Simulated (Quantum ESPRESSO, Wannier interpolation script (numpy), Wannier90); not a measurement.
# TiAg: anisotropy of the anomalous Hall effect, part 3 of 3

Aim: see how the Hall vector of TiAg follows the direction of the moments.

Quantum ESPRESSO and Wannier90; PBE, plane waves, spinors with spin–orbit coupling; Wannier interpolation.

So far. Step 6 (Interpolation on dense meshes): On the meshes from coarse to fine the spin Hall component z:xy at 300 K reads -14, -14 and -12 (hbar/e) S/cm. The value is small, and the last step changes it by about 1. Step 7 (SCF on spinors, Quantum ESPRESSO): The run ends ferromagnetic, in the typed pattern.

**9. Sums over the zone**

Level of this step: Wannier interpolation of PBE plane-wave DFT on spinors with spin-orbit coupling, PseudoDojo norm-conserving fully relativistic potentials; rigid bands, intrinsic parts; majority spin along the axis (Wannier interpolation script (numpy)).

The same sums are made on Wannier90's model.

The input, berry.in:

```
seed = w
model = wannier90
reduce_mesh = true
fermi_energy = 15.63798
temperature = 300
threads = 4
electrons = 15
moments = 0.776 0.000 0.000  0.065 -0.000 -0.000
meshes = 25 25 20  55 55 44  85 85 68
outer_window = 8.01 55.26
frozen_window = 8.01 18.64
l_leaves_out = 2 5  # p shells of the metals
broadening = 0.05
plane = -0.5 -0.0 -0.5  1 0 0  0 0 1
plane_points = 61
node_window = 0.2
node_mesh = 14
```

Command:

```console
$ python berry.py berry.in
```

The log of the run:

```text
Wannier interpolation of Berry-phase quantities

 bands 74, functions 36, k-points 100 (5 5 4), neighbours 6
 states in the outer window: 64 to 73; frozen: 19 to 24
 subspace: Omega_I = 27.0607 A^2 [...]; least singular value of the projections 1.72e-01; [...]; share on the trial orbitals 0.9944
 total spread 46.9188 A^2
   n      centre (A)                     spread (A^2)
   1    1.4510    1.4510    2.0385     2.1119
   2    1.4510    1.4510    2.0385     2.1119
   3    1.4510    1.4510    2.0385     2.2172
   4    1.4510    1.4510    2.0385     2.2172
   5    1.4510    1.4510    2.0385     2.1152
   6    1.4510    1.4510    2.0385     2.1152
[...]
sums are averaged over 8 operations of the point group (4 with time reversal)
 Fermi level of the model for 15 electrons at 300 K: 15.6963 eV (+58 meV from the typed one)
 model ready after 11 s

 anomalous Hall conductivity at the Fermi level (S/cm)
   mesh            T = 0: yz          zx          xy    |  T: yz          zx          xy       seconds   points summed
   25   25   20       -386.2         0.0         0.0  |      -181.9         0.0         0.0       9.4     12500
   55   55   44       -140.1         0.0         0.0  |      -105.1         0.0         0.0      15.8     21600
   85   85   68        -68.2         0.0         0.0  |      -139.3         0.0         0.0      52.1     72900
 mesh 25 25 20: spin Hall z:xy x:yz y:zx     103.6      32.0      86.5; orbital    2441.6    1969.6    2290.6; Nernst  -0.529   0.000   0.000
 mesh 55 55 44: spin Hall z:xy x:yz y:zx      72.4      -6.1     180.7; orbital    2456.1    2257.1    2174.3; Nernst  -1.680   0.000   0.000
 mesh 85 85 68: spin Hall z:xy x:yz y:zx      76.8      21.7     176.3; orbital    2465.6    2139.5    2174.0; Nernst  -2.180   0.000   0.000
 largest part removed by the averaging on the shifted mesh 25 25 20 (noise of model and mesh): ahc 8, shc 23, ohc 81

 at the Fermi level, T = 300 K: states below 15.000, density of states 1.965 /eV a cell
 anomalous Nernst conductivity yz zx xy (A/(m K)):    -2.180     0.000     0.000
 plasma energies xx yy zz (eV):    5.380    5.375    5.091
 spin moment of the model (muB):    0.991    0.000    0.000
 orbital moment about the atoms (muB):  -0.0055   0.0000   0.0000
 spin Hall conductivity ((hbar/e) S/cm); rows current, columns field
   x         0.0        0.0        0.0
             0.0        0.0       21.7
             0.0       36.9        0.0
   y         0.0        0.0     -362.0
             0.0        0.0        0.0
           176.3        0.0        0.0
   z         0.0       76.8        0.0
           -97.1        0.0        0.0
             0.0        0.0        0.0
 orbital (atom-centred) Hall conductivity ((hbar/e) S/cm); rows current, columns field
   x         0.0        0.0        0.0
             0.0        0.0     2139.5
             0.0    -2140.0        0.0
   y         0.0        0.0    -2144.2
             0.0        0.0        0.0
          2174.0        0.0        0.0
   z         0.0     2465.6        0.0
         -2529.7        0.0        0.0
             0.0        0.0        0.0
[...]
curvature map on 61 x 61 points: largest |Omega| x y z (A^2)       13.2        0.0        9.0

 touching points of neighbouring bands within 0.2 eV: 31 found (16 s; the search isn't exhaustive)
    k (fractional)              lower band  E-EF (eV)  Chern number
   0.0000   0.2350   0.0719       15       0.016 line or unresolved
   0.0000  -0.2665  -0.0277       15       0.024 line or unresolved
   0.2837  -0.2847   0.0180       13       0.170 line or unresolved
  -0.2837   0.2847   0.0180       13       0.170 line or unresolved
   0.0000   0.2358  -0.0715       15       0.015 line or unresolved
   0.0000  -0.2620  -0.0406       15       0.018 line or unresolved
   0.0000  -0.2640  -0.0355       15       0.020 line or unresolved
   0.0000   0.1933   0.0614       15       0.134 line or unresolved
   0.0000  -0.1852   0.0512       15       0.172 line or unresolved
   0.3300   0.2463  -0.0390       13       0.046 line or unresolved
   0.3300   0.2463   0.0390       13       0.046 line or unresolved
  -0.4210   0.1834   0.1047       15      -0.004       +1
   0.2837   0.2847  -0.0180       13       0.170 line or unresolved
   0.2837   0.2847   0.0180       13       0.170 line or unresolved
   0.0000  -0.2206  -0.0745       15       0.041 line or unresolved
  -0.4210  -0.1834  -0.1047       15      -0.004       +1
  -0.3300   0.2463  -0.0390       13       0.046 line or unresolved
   0.2837  -0.2847  -0.0180       13       0.170 line or unresolved
  -0.4210   0.1834  -0.1047       15      -0.004       +1
   0.2221   0.0000   0.0000       14      -0.115 line or unresolved
   0.1686   0.2230   0.0000       14       0.013       -1
  -0.1686   0.2230   0.0000       14       0.013       +1
  -0.2804  -0.2802   0.0258       13       0.136 line or unresolved
  -0.1686  -0.2230   0.0000       14       0.013       +1
   0.0000   0.2451  -0.0654       15       0.009 line or unresolved
  -0.3300   0.2463   0.0390       13       0.046 line or unresolved
   0.4210  -0.1834  -0.1047       15      -0.004       -1
   0.0000   0.4680   0.4827       15      -0.155 line or unresolved
  -0.3300  -0.2463  -0.0390       13       0.046 line or unresolved
  -0.2837  -0.2847  -0.0180       13       0.170 line or unresolved
   0.4210  -0.1834   0.1047       15      -0.004       -1

 done after 112 s
```

Elapsed: 1.9 min, on 4 threads of Arm Neoverse V1, shared host; peak memory 0.46 GiB; 6.1 min of CPU time.

Counting electrons on the dense mesh moves the Fermi energy by +58 meV from the typed one; the mesh and smearing of the self-consistent run and the miss of the model all enter. All sums of the script use the moved value.

The model follows the run's bands within 1.5 eV of the Fermi energy to 16 meV r.m.s. and 72 meV at worst, inside the 50 and 400 meV that were set as limits.

On the meshes from coarse to fine the Hall conductivity along the spin axis at 300 K reads -182, -105 and -139 S/cm. The last step changes it by about 25 %, so the sum is not converged.

On the meshes from coarse to fine the spin Hall component x:yz at 300 K reads 32, -6 and 22 (hbar/e) S/cm. The value is small, and the last step changes it by about 28.

T = 300 K, mesh [85, 85, 68]. Anomalous Hall conductivity, yz against shift of the Fermi energy, zero at the neutral filling:

shift of the Fermi energy (eV), anomalous Hall conductivity, yz (S/cm) and a bar from the least value:
```
    -1.50       -107 ###########
    -1.35        -99 ###########
    -1.20        199 #############################
    -1.05        217 ##############################
    -0.95         85 ######################
    -0.80         93 #######################
    -0.65         79 ######################
    -0.50        123 ########################
    -0.35        113 ########################
    -0.20         22 ##################
    -0.05       -290 
     0.00       -139 #########
     0.05         -6 #################
     0.20         20 ##################
     0.35         63 #####################
     0.50         10 ##################
     0.65        128 #########################
     0.80         60 #####################
     0.95        -56 ##############
     1.05       -110 ###########
     1.20        -55 ##############
     1.35        120 ########################
     1.50       -218 ####
```

T = 300 K, mesh [85, 85, 68]. Table of spin Hall conductivity, x:yz by shift of the Fermi energy, zero at the neutral filling:

shift of the Fermi energy (eV), spin Hall conductivity, x:yz ((hbar/e) S/cm) and a bar from the least value:
```
    -1.50        305 ############################
    -1.40        335 ##############################
    -1.30        281 ##########################
    -1.20        262 #########################
    -1.10        226 #######################
    -1.00        171 ###################
    -0.90        120 ###############
    -0.80         70 ############
    -0.65         75 ############
    -0.55         77 ############
    -0.45         68 ############
    -0.35         37 #########
    -0.25          4 #######
    -0.15         36 #########
    -0.05         41 ##########
     0.00         22 ########
     0.05         20 ########
     0.15         50 ##########
     0.25         78 ############
     0.35        104 ##############
     0.45         83 #############
     0.55         68 ############
     0.65         54 ###########
     0.80       -100 
     0.90        -96 
     1.00        -49 ###
     1.10         -1 #######
     1.20        -17 ######
     1.30          2 #######
     1.40        -54 ###
     1.50        -67 ##
```

**10. The runs together**

```
                          run  Hall conductivity along the spin axis (S/cm)  miss along the path near the Fermi energy, r.m.s. (eV)  Hall vector (S/cm)
spin along (0.00, 0.00, 1.00)                                            31                                                  0.0153          (0, 0, 31)
spin along (1.00, 0.00, 0.00)                                          -139                                                  0.0155        (-139, 0, 0)
```

**11. What came out**

| Item | Value |
| --- | --- |
| Hall conductivity along the spin axis, spin along (0.00, 0.00, 1.00) | 31 S/cm, in doubt |
| Hall conductivity along the spin axis, spin along (1.00, 0.00, 0.00) | -139 S/cm, in doubt |

What this shows: The part along the spin axis is 31 and -139 S/cm for the axes in turn, a spread of 122 % of the largest, against a last mesh step of up to 34 S/cm. In doubt for spin along (0.00, 0.00, 1.00): the Hall value (not converged in the mesh) and the spin Hall value (on the coarsest mesh the averaging over the point group removed a part that isn't small against it). In doubt for spin along (1.00, 0.00, 0.00): the Hall value (not converged in the mesh) and the spin Hall value (not converged in the mesh; on the coarsest mesh the averaging over the point group removed a part that isn't small against it). The free energy is lowest for spin along (1.00, 0.00, 0.00), by 0.056 meV a cell; on these meshes that difference is a rough guide at best. Only the intrinsic part is computed; wherever there are carriers, scattering adds side-jump and skew parts of either sign. The typed magnetic state was kept; it was not shown to be the lowest, and a real sample may order otherwise.

[Logs and program files are shortened in this print: banners, set-up blocks, solver, clock and traceback lines can be left out without a mark of their own.]

[Logs are printed without paths, hosts, clocks, repeated set-up lines and the standing remarks that a program may print on its own settings, such as how far it seeks lower states.]

[Hosts, paths, dates, database ids (printed as entryN), source tags and the programs' standing remarks are cut or masked in the printed files.]

[Where a cell is said to come from a database of computed structures, the database is the Materials Project.]

[Lattice constants of own cells that a recipe calls measured were typed without a cited source.]

[This study's Quantum ESPRESSO runs used version 7.5.]
